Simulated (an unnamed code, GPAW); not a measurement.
# MoI2O2 (model structure) sheet: optical absorption, part 2 of 2

A sheet has no bulk dielectric constant, so the results for MoI2O2 (model structure) are given per area. The cell was made here by substitution or stacking, whether or not such a phase is known. The cell is first relaxed with the unnamed code.

GPAW 26.7.0; DFT, PBE, plane-wave PAW (GPAW data sets), scalar-relativistic, RPA, optical limit.

So far: The structure; Relaxation.

### Step 3. Ground state

The self-consistent density comes first; it also tells whether there is a gap, which decides the occupations and the need for a Drude term.

This step: DFT, PBE, plane-wave PAW (GPAW data sets), scalar-relativistic, ground state (GPAW 26.7.0).

The cell differs from the one that the last finished run ended in (c 34.355 → 21.345 Å).

Input file gs.py:

```python
from ase import Atoms
from ase.dft.bandgap import bandgap
from gpaw import GPAW, PW, FermiDirac

atoms = Atoms(['I', 'I', 'Mo', 'O', 'O'],
              cell=[[3.801528766467, 0.000000000000, 0.000000000000],
                    [0.000000000000, 3.801528766467, 0.000000000000],
                    [0.000000000000, 0.000000000000, 21.345000750000]],
              scaled_positions=[[1.000000000000, 1.000000000000, 0.628373438000],
                                [0.000000000000, 0.000000000000, 0.371626562000],
                                [1.000000000000, 0.000000000000, 0.500000000000],
                                [0.500000000000, 0.000000000000, 0.500000000000],
                                [1.000000000000, 0.500000000000, 0.500000000000]],
              pbc=[True, True, False])
atoms.calc = GPAW(mode=PW(450), xc='PBE', kpts={'size': (6, 6, 1), 'gamma': True},
                  occupations=FermiDirac(0.05), maxiter=150, txt='gs.txt')
print('energy (eV)', atoms.get_potential_energy())
print('Fermi level (eV)', atoms.calc.get_fermi_level())
print('valence electrons', atoms.calc.get_number_of_electrons())
print('gap (eV)', bandgap(atoms.calc, output=None)[0])
print('direct gap (eV)', bandgap(atoms.calc, direct=True, output=None)[0])
atoms.calc.write('gs.gpw')
```

On the command line:

```console
> OMP_NUM_THREADS=1 python gs.py
```

Numbers of over 12 decimals in the logs are rounded to 6 here.

The program printed:

```text
__  _  _
 | _ |_)|_||  |
 |__||  | ||/\| - 26.7.0

Versions:
  Python: 3.12.14
  ASE:    3.29.0
  Numpy:  2.5.5
  Scipy:  1.18.1
  Libxc:  7.0.0

Input parameters:
  mode=PW(ecut=450.000000),
  kpts=MonkhorstPack(size=(6, 6, 1), gamma=True),
  maxiter=150,
  occupations=Occupations(name='fermi-dirac', width=0.05, fixmagmom=False),
  xc=XC(name='PBE')

Diagonalizing LCAO Hamiltonian
Converting LCAO to pw mode
   .--------.
  /|        |
 * |        |
 | |        |
 | |        |
 | |        |
 | |        |
 | |        |
 | |        |
 | |        |
 | |        |
 | |        |
 I |        |
 | |        |
 |O|        |
 Mo|  O     |
 | |        |
 | |        |
 I |        |
 | |        |
 | |        |
 | |        |
 | |        |
 | |        |
 | |        |
 | |        |
 | .--------.
 |/        /
 *--------*

Atoms  # Å, Bohr magnetons
|   | symbol |        x |        y |         z |    initial magnetic moments |
| 0 |      I | 3.801529 | 3.801529 | 13.412632 | ( 0.0000,  0.0000,  0.0000) |
| 1 |      I | 0.000000 | 0.000000 |  7.932369 | ( 0.0000,  0.0000,  0.0000) |
| 2 |     Mo | 3.801529 | 0.000000 | 10.672500 | ( 0.0000,  0.0000,  0.0000) |
| 3 |      O | 1.900764 | 0.000000 | 10.672500 | ( 0.0000,  0.0000,  0.0000) |
| 4 |      O | 3.801529 | 1.900764 | 10.672500 | ( 0.0000,  0.0000,  0.0000) |

Unit cell  # Å
| periodic |        x |        y |         z |   lengths |    angles |
|      yes | 3.801529 | 0.000000 |  0.000000 |  3.801529 | 90.000000 |
|      yes | 0.000000 | 3.801529 |  0.000000 |  3.801529 | 90.000000 |
|       no | 0.000000 | 0.000000 | 21.345001 | 21.345001 | 90.000000 |

Number of symmetries: 16
Symmetry operations  # r_c * U_cc + t_c -> r_c
|    | kind |            matrix            |
|  0 |  E   |  1, 0, 0,  0, 1, 0,  0, 0, 1 |
|  1 |  σ   |  1, 0, 0,  0, 1, 0,  0, 0,-1 |
|  2 |  σ   |  1, 0, 0,  0,-1, 0,  0, 0, 1 |
|  3 |  C2  |  1, 0, 0,  0,-1, 0,  0, 0,-1 |
|  4 |  σ   |  0, 1, 0,  1, 0, 0,  0, 0, 1 |
|  5 |  C2  |  0, 1, 0,  1, 0, 0,  0, 0,-1 |
|  6 |  C4  |  0, 1, 0, -1, 0, 0,  0, 0, 1 |
|  7 |  S4  |  0, 1, 0, -1, 0, 0,  0, 0,-1 |
|  8 |  C4  |  0,-1, 0,  1, 0, 0,  0, 0, 1 |
|  9 |  S4  |  0,-1, 0,  1, 0, 0,  0, 0,-1 |
| 10 |  σ   |  0,-1, 0, -1, 0, 0,  0, 0, 1 |
| 11 |  C2  |  0,-1, 0, -1, 0, 0,  0, 0,-1 |
| 12 |  σ   | -1, 0, 0,  0, 1, 0,  0, 0, 1 |
| 13 |  C2  | -1, 0, 0,  0, 1, 0,  0, 0,-1 |
| 14 |  C2  | -1, 0, 0,  0,-1, 0,  0, 0, 1 |
| 15 |  i   | -1, 0, 0,  0,-1, 0,  0, 0,-1 |

BZ-sampling:
  Number of BZ points: 36
  Number of IBZ points: 10

  Monkhorst-Pack size: [6, 6, 1]
  Monkhorst-Pack shift: [0.083333, 0.083333, 0.0]

K-points  # in reciprocal-cell coordinates
|   |                                coordinates |     weight |
| 0 | (  0.00000000,   0.00000000,   0.00000000) | 0.02777778 |
| 1 | (  0.16666667,   0.00000000,   0.00000000) | 0.11111111 |
| 2 | (  0.16666667,   0.16666667,   0.00000000) | 0.11111111 |
| 3 | (  0.33333333,   0.00000000,   0.00000000) | 0.11111111 |
| 4 | (  0.33333333,   0.16666667,   0.00000000) | 0.22222222 |
| 5 | (  0.33333333,   0.33333333,   0.00000000) | 0.11111111 |
| 6 | (  0.50000000,   0.00000000,   0.00000000) | 0.05555556 |
| 7 | (  0.50000000,   0.16666667,   0.00000000) | 0.11111111 |
| 8 | (  0.50000000,   0.33333333,   0.00000000) | 0.11111111 |
| 9 | (  0.50000000,   0.50000000,   0.00000000) | 0.02777778 |

Plane wave coefficients: 6761
Cutoff: 450.000000 eV

Spin-components: 1 (collinear spins)
Bands:           28
Projectors:      26
Spin-degeneracy: 2
Datatype:        complex128

Parallelization:
  kpt:    1
  domain: 1
  band:   1

Density:
  Valence electrons: 40.0
  Components: 1
  Grid points: [ 20  20 105]
  Charge: 0.0  # |e|

Potential:
  Grid points: [ 20  20 105]

species:
  I:
    name:    Iodine
    id:
    Z:       53.0
    valence: 7
    core:    46
    charge:  0.0  # [|e|]
    compensation charges:
      type: gauss
      rc: 0.37  # [Å]
      lmax: 2
    cutoffs:
      filter: 2.06  # [Å]
      core: 2.90  # [Å]
    projectors
    | kind |    occ | energy [eV] | rcut [Å] |
    |   5s |  2.000 |     -17.382 |    1.164 |
    |   5p |  5.000 |      -7.088 |    1.164 |
    |    s |        |       9.829 |    1.164 |
    |    p |        |      20.123 |    1.164 |
    |    d |        |       0.000 |    1.164 |

    Using partial waves for I as LCAO basis

  Mo:
    name:    Molybdenum
    id:
    Z:       42.0
    valence: 14
    core:    28
    charge:  0.0  # [|e|]
    compensation charges:
      type: gauss
      rc: 0.38  # [Å]
      lmax: 2
    cutoffs:
      filter: 2.16  # [Å]
      core: 1.42  # [Å]
    projectors
    | kind |    occ | energy [eV] | rcut [Å] |
    |   4s |  2.000 |     -64.307 |    1.238 |
    |   5s |  1.000 |      -4.084 |    1.238 |
    |   4p |  6.000 |     -38.491 |    1.296 |
    |   5p |  0.000 |      -1.044 |    1.296 |
    |   4d |  5.000 |      -3.754 |    1.296 |
    |    d |        |      23.458 |    1.296 |

    Using partial waves for Mo as LCAO basis

  O:
    name:    Oxygen
    id:
    Z:       8.0
    valence: 6
    core:    2
    charge:  0.0  # [|e|]
    compensation charges:
      type: gauss
      rc: 0.21  # [Å]
      lmax: 2
    cutoffs:
      filter: 1.17  # [Å]
      core: 0.83  # [Å]
    projectors
    | kind |    occ | energy [eV] | rcut [Å] |
    |   2s |  2.000 |     -23.961 |    0.688 |
    |   2p |  4.000 |      -9.029 |    0.598 |
    |    s |        |       3.251 |    0.688 |
    |    p |        |      18.182 |    0.598 |
    |    d |        |       0.000 |    0.619 |

    Using partial waves for O as LCAO basis

Reference energy: -501297.368566  # eV

eigensolver:
  PPCG
  Converge bands: occupied
  niter=2

density mixing:
  MSR1-Mixer
  Pratt-step length: 0.05
  Maximum mixing coefficient: 0.75
  Old densities: 10
  SVD Regularization: 0.005
  Good broyden scale: 1.0
  Trust region scale: 1.0
  Backstep threshold: 4.0
  History deletion threshold: 6.0
  Fourier metric: weight=20.0, sigma=0.015

occupation numbers:
  Fermi-Dirac:
    width: 0.0500  # eV

poisson solver:
  ecut: 3600.000000  # eV

xc functional:
  name: PBE with 2 nearest neighbor stencil

convergence criteria:
- Maximum [total energy] change in last 3 cyles: 0.0005 eV / valence electron
- Maximum integral of absolute [dens]ity change: 0.0001 electrons / valence electron
- Maximum integral of absolute [eigenst]ate change: 4e-08 eV^2 / valence electron
maximum number of iterations: 150

SCF iterations
|iter     |      energy | eigst |  dens |
|iter:   1||  -35.659524 | +0.02 |       |
|iter:   2||  -32.948910 | -1.31 | -0.84 |
|iter:   3||  -28.825498 | -0.45 | -0.93 |
|iter:   4||  -28.851207 | -1.14 | -1.39 |
|iter:   5||  -28.557545 | -2.10 | -1.30 |
|iter:   6||  -28.500897 | -2.25 | -1.58 |
|iter:   7||  -28.488248 | -2.84 | -2.11 |
|iter:   8||  -28.487979c| -3.68 | -2.54 |
|iter:   9||  -28.488098c| -4.94 | -3.07 |
|iter:  10||  -28.488037c| -5.99 | -3.62 |
|iter:  11||  -28.487998c| -6.58 | -3.92 |
|iter:  12||  -28.488006c| -7.49c| -4.74c|

Converged in 12 steps
Energy contributions relative to reference atoms: (reference = -501297.368566)

Energy contributions:
  Kinetic:          -4.789885
  Coulomb:          -4.129245
  Zero:             -0.448498
  External:          0.000000
  Xc:              -19.112252
  Entropy:          -0.016252
  Spinorbit:         0.000000
  ----------------------------
  Free energy:     -28.496132
  Extrapolated:    -28.488006

dipole moment: (25.142724, -25.142655, 0.000194)  # |e|*Ang

Fermi level: -1.626
Eigenvalues  # (at kpt = [0.000, 0.000, 0.000])
| band index |      eig [eV] | occ [0-2] |
|          0 |       -64.465 |     2.000 |
|        ... |               |           |
|         13 |        -4.128 |     2.000 |
|         14 |        -4.128 |     2.000 |
|         15 |        -3.383 |     2.000 |
|         16 |        -3.383 |     2.000 |
|         17 |        -3.309 |     2.000 |
|         18 |        -2.602 |     2.000 |
|         19 |        -1.942 |     1.996 |
|         20 |        -1.942 |     1.996 |
|         21 |        -1.253 |     0.001 |
|         22 |        -1.253 |     0.001 |
|         23 |         0.132 |     0.000 |
|         24 |         1.501 |     0.000 |
|         25 |         3.114 |     0.000 |
|         26 |         3.204 |     0.000 |
|         27 |         3.862 |     0.000 |

No gap
No difference between direct/indirect transitions
vacuum-level: 3.645  # V

--- standard output ---
energy (eV) -28.488006
Fermi level (eV) -1.625803
valence electrons 40.0
gap (eV) 0.0
direct gap (eV) 0.0
```

This step gave:

```
energy       : -28.49 eV
Fermi energy : -1.626 eV
electrons    : 40
```

There are states at the Fermi level within the smearing, so the occupations stay smeared and the carriers get a Drude term.

### Step 4. Bands for the response

The response needs many more empty bands than the density does.

This step: DFT, PBE, plane-wave PAW (GPAW data sets), scalar-relativistic, bands at fixed density (GPAW 26.7.0).

Input file nscf.py:

```python
from ase.dft.bandgap import bandgap
from gpaw import GPAW, FermiDirac

calc = GPAW('gs.gpw').fixed_density(kpts={'size': (18, 18, 1), 'gamma': True}, nbands=80, convergence={'bands': 74},
                                    occupations=FermiDirac(0.05), txt='nscf.txt')
print('gap (eV)', bandgap(calc, output=None)[0])
print('direct gap (eV)', bandgap(calc, direct=True, output=None)[0])
print('top band over the Fermi level (eV)', min(calc.get_eigenvalues(kpt=k)[73] for k in range(len(calc.get_ibz_k_points()))) - calc.get_fermi_level())
calc.write('full.gpw', mode='all')
```

On the command line:

```console
> OMP_NUM_THREADS=1 python nscf.py
```

The program printed:

```text
Diagonalizing LCAO Hamiltonian
Converting LCAO to pw mode
convergence criteria:
- Maximum integral of absolute [eigenst]ate change: 4e-08 eV^2 / valence electron
maximum number of iterations: 150

SCF iterations
|iter     |      energy | eigst |  dens |
|iter:   1||             | +3.45 |       |
|iter:   2||             | +2.16 |       |
|iter:   3||             | +1.27 |       |
|iter:   4||             | +0.41 |       |
|iter:   5||             | -0.22 |       |
|iter:   6||             | -0.82 |       |
|iter:   7||             | -1.37 |       |
|iter:   8||             | -1.91 |       |
|iter:   9||             | -2.44 |       |
|iter:  10||             | -2.98 |       |
|iter:  11||             | -3.49 |       |
|iter:  12||             | -4.01 |       |
|iter:  13||             | -4.47 |       |
|iter:  14||             | -4.97 |       |
|iter:  15||             | -5.43 |       |
|iter:  16||             | -5.90 |       |
|iter:  17||             | -6.32 |       |
|iter:  18||             | -6.75 |       |
|iter:  19||             | -7.13 |       |
|iter:  20||             | -7.49c|       |
SCF steps: 20
  __  _  _
 | _ |_)|_||  |
 |__||  | ||/\| - 26.7.0

Versions:
  Python: 3.12.14
  ASE:    3.29.0
  Numpy:  2.5.5
  Scipy:  1.18.1
  Libxc:  7.0.0

Input parameters:
  mode=PW(ecut=450.000000),
  convergence={'bands': 74},
  gpts=array([ 20,  20, 105]),
  kpts=MonkhorstPack(size=(18, 18, 1), gamma=True),
  maxiter=150,
  nbands=80,
  occupations=Occupations(name='fermi-dirac', width=0.05, fixmagmom=False),
  parallel={},
  xc=XC(name='PBE')

--- standard output ---
gap (eV) 0.0
direct gap (eV) 0.0
top band over the Fermi level (eV) 18.697393
```

### Step 5. Dielectric function, RPA

Transitions between filled and empty bands, summed over the zone, give the optical response, so mesh, band count and broadening shape it.

The induced potential is part of this response.

This step: DFT, PBE, plane-wave PAW (GPAW data sets), scalar-relativistic, RPA, optical limit (GPAW 26.7.0).

Input file df.py:

```python
from gpaw.response.df import DielectricFunction

df = DielectricFunction('full.gpw', frequencies={'type': 'nonlinear', 'domega0': 0.03, 'omega2': 8},
                        ecut=80,
                        eta=0.2,
                        nbands=74,
                        truncation='2D',
                        rate=0.05,
                        txt='df.txt')
for direction in ['x', 'y', 'z']:
    df.get_polarizability(xc='RPA', direction=direction, filename=f'df_{direction}.csv')
```

On the command line:

```console
> OMP_NUM_THREADS=1 python df.py
```

The program printed:

```text
Using integrator: PointIntegrator
NonLinearFrequencyDescriptor(from 0.000 to 83.625 eV, 524 points)
Nonperiodic BCs:  [False False  True]
Using integrator: PointIntegrator
NonLinearFrequencyDescriptor(from 0.000 to 83.625 eV, 524 points)
Nonperiodic BCs:  [False False  True]
Using integrator: PointIntegrator

Calculating chi0 body with:
    Ground state adapter containing:
    Number of spins: 1
    Number of kpoints: 324
    Number of irreducible kpoints: 55
    Number of completely occupied states: 18
    Number of partially occupied states: 23

    Linear response parametrization:
    q_c: [0.0, 0.0, 0.0]
    Number of frequency points: 524
    Planewave cutoff: 80.0
    Number of bands: 74
    Number of planewaves: 491
    Broadening (eta): 0.2

Integrating chi0 body.

Symmetries of q_c:
    Direct symmetries (Uq -> q): 16
    Indirect symmetries (TUq -> q): 0
In total 16 allowed symmetries.

55 groups of equivalent kpoints. 83.024691% reduction.

Integral kind: spectral function

Calculating chi0 optical extensions with:
    Ground state adapter containing:
    Number of spins: 1
    Number of kpoints: 324
    Number of irreducible kpoints: 55
    Number of completely occupied states: 18
    Number of partially occupied states: 23

    Linear response parametrization:
    Number of frequency points: 524
    Planewave cutoff: 80.0
    Number of bands: 74
    Number of planewaves: 491
    Broadening (eta): 0.2
Integrating chi0 head and wings.

Symmetries of q_c:
    Direct symmetries (Uq -> q): 16
    Indirect symmetries (TUq -> q): 0
In total 16 allowed symmetries.

55 groups of equivalent kpoints. 83.024691% reduction.

Integral kind: spectral function wings

Calculating drude chi0 with:
    Number of frequency points:524
    Plasma frequency decay rate: 0.05 eV

    Ground state adapter containing:
    Number of spins: 1
    Number of kpoints: 324
    Number of irreducible kpoints: 55
    Number of completely occupied states: 18
    Number of partially occupied states: 23

Symmetries of q_c:
    Direct symmetries (Uq -> q): 16
    Indirect symmetries (TUq -> q): 0
In total 16 allowed symmetries.

55 groups of equivalent kpoints. 83.024691% reduction.

Integral kind: intraband
Plasma frequency:
[[1.32+0.j 0.  +0.j 0.  +0.j]
 [0.  +0.j 1.32+0.j 0.  +0.j]
 [0.  +0.j 0.  +0.j 0.  -0.j]]
```

Numbers from this step:

* strongest absorbance peak: 1.316 eV
* peak absorbance: 14.97 %

The absorbance of the free sheet, E ∥ x or y has structure finer than the step of the table below, so its rows give means over 1 eV, whole bins alone (the curve runs from 0.305 to 18.6 eV). Peaks (eV: height): 1.3: 15.0, 9.2: 11.6, 15.1: 9.86.

The absorbance of the free sheet, E ∥ x or y by photon energy; means over each step:

```csv
photon energy (eV),"absorbance of the free sheet, E ∥ x or y (%)"
1,7.05
2,6.16
3,3.21
4,3.71
5,3.73
6,4.47
7,5.49
8,9.19
9,11.2
10,10.5
11,8.53
12,6.82
13,7.09
14,8.59
15,9.23
16,8.04
17,7.33
18,6.92
```

The Im polarisability per area has structure finer than the step of the table below, so its rows give means over 1 eV, whole bins alone (the curve runs from 0.305 to 18.6 eV). Peaks (eV: height): E ∥ x or y 1.3: 21.4; E ∥ z 7.4: 0.370.

The Im polarisability per area by photon energy; means over each step:

```
photon energy (eV)  E ∥ x or y (Å)  E ∥ z (Å)
                 1            10.8    0.00611
                 2            5.65     0.0216
                 3            1.76     0.0118
                 4            1.51     0.0237
                 5            1.22     0.0308
                 6            1.23     0.0755
                 7            1.30      0.283
                 8            1.99      0.236
                 9            2.22      0.211
                10            1.86      0.294
                11            1.34      0.325
                12           0.964      0.345
                13           0.922      0.489
                14            1.06      0.614
                15            1.07      0.594
                16           0.862      0.615
                17           0.732      0.798
                18           0.650      0.944
```

The Re polarisability per area by photon energy:

| photon energy (eV) | E ∥ x or y (Å) | E ∥ z (Å) |
| --- | --- | --- |
| 0.5 | -0.224 | 0.553 |
| 1.0 | 13.2 | 0.557 |
| 1.5 | -5.41 | 0.562 |
| 2.0 | -4.63 | 0.559 |
| 2.5 | -1.81 | 0.549 |
| 3.0 | -0.694 | 0.567 |
| 3.5 | -0.0432 | 0.584 |
| 4.0 | 0.264 | 0.600 |
| 4.5 | 0.177 | 0.610 |
| 5.0 | 0.366 | 0.630 |
| 5.5 | 0.707 | 0.669 |
| 6.0 | 0.460 | 0.731 |
| 6.5 | 0.756 | 0.776 |
| 7.0 | 1.18 | 0.768 |
| 7.5 | 1.05 | 0.589 |
| 8.0 | 1.06 | 0.527 |
| 8.5 | 0.549 | 0.612 |
| 9.0 | 0.211 | 0.639 |
| 9.5 | -0.205 | 0.677 |
| 10.0 | -0.396 | 0.668 |
| 10.5 | -0.623 | 0.637 |
| 11.0 | -0.629 | 0.651 |
| 11.5 | -0.526 | 0.663 |
| 12.0 | -0.538 | 0.657 |
| 12.5 | -0.300 | 0.750 |
| 13.0 | -0.163 | 0.755 |
| 13.5 | -0.173 | 0.713 |
| 14.0 | -0.269 | 0.601 |
| 14.5 | -0.314 | 0.573 |
| 15.0 | -0.373 | 0.540 |
| 15.5 | -0.574 | 0.561 |
| 16.0 | -0.535 | 0.639 |
| 16.5 | -0.556 | 0.656 |
| 17.0 | -0.520 | 0.613 |
| 17.5 | -0.548 | 0.579 |
| 18.0 | -0.494 | 0.534 |
| 18.5 | -0.529 | 0.495 |

### Step 6. Results

* strongest absorbance peak: 1.32 eV
* peak absorbance: 15.0 %

**Reading.** At this level (PBE, RPA) the MoI2O2 sheet is metallic or nearly so and absorbs 3.9 % of green light at normal incidence. In the base run the highest peak of the absorbance, the carriers’ rise at the lowest energies apart, is 15.0 % of normally incident light, at 1.32 eV (E ∥ x, up to 19 eV). The carriers' damping of 0.05 eV is typed, not computed; it shapes the response at the lowest energies. The run has no spin polarisation; magnetic order or correlation, untested here, could change the spectrum. Spin-orbit coupling is left out although heavy atoms are present. The sum runs over mesh points, so small or evenly spaced maxima can still be ripples of the mesh. The curves end at 19 eV, about where the summed bands run out. GPAW gives the polarisability directly, with the Coulomb interaction cut off across the sheet. In this version of GPAW the matrix elements of the optical limit are incomplete, which can lower ε − 1 by up to a tenth where first-row anions or d states rule, and shift it by more in d metals. GPAW's carrier term has the form −ωp²/(ω + i·rate)², which damps like twice the rate and fails at low energy, so the curves leave the lowest energies out.

[Machine, clock and banner lines and Python warnings are left out of the logs.]

[Logs are printed without paths, hosts, clocks, repeated set-up lines and the standing remarks that a program may print on its own settings, such as how far it seeks lower states.]

[Hosts, paths, dates, database ids (printed as entryN), source tags and the programs' standing remarks are cut or masked in the printed files.]
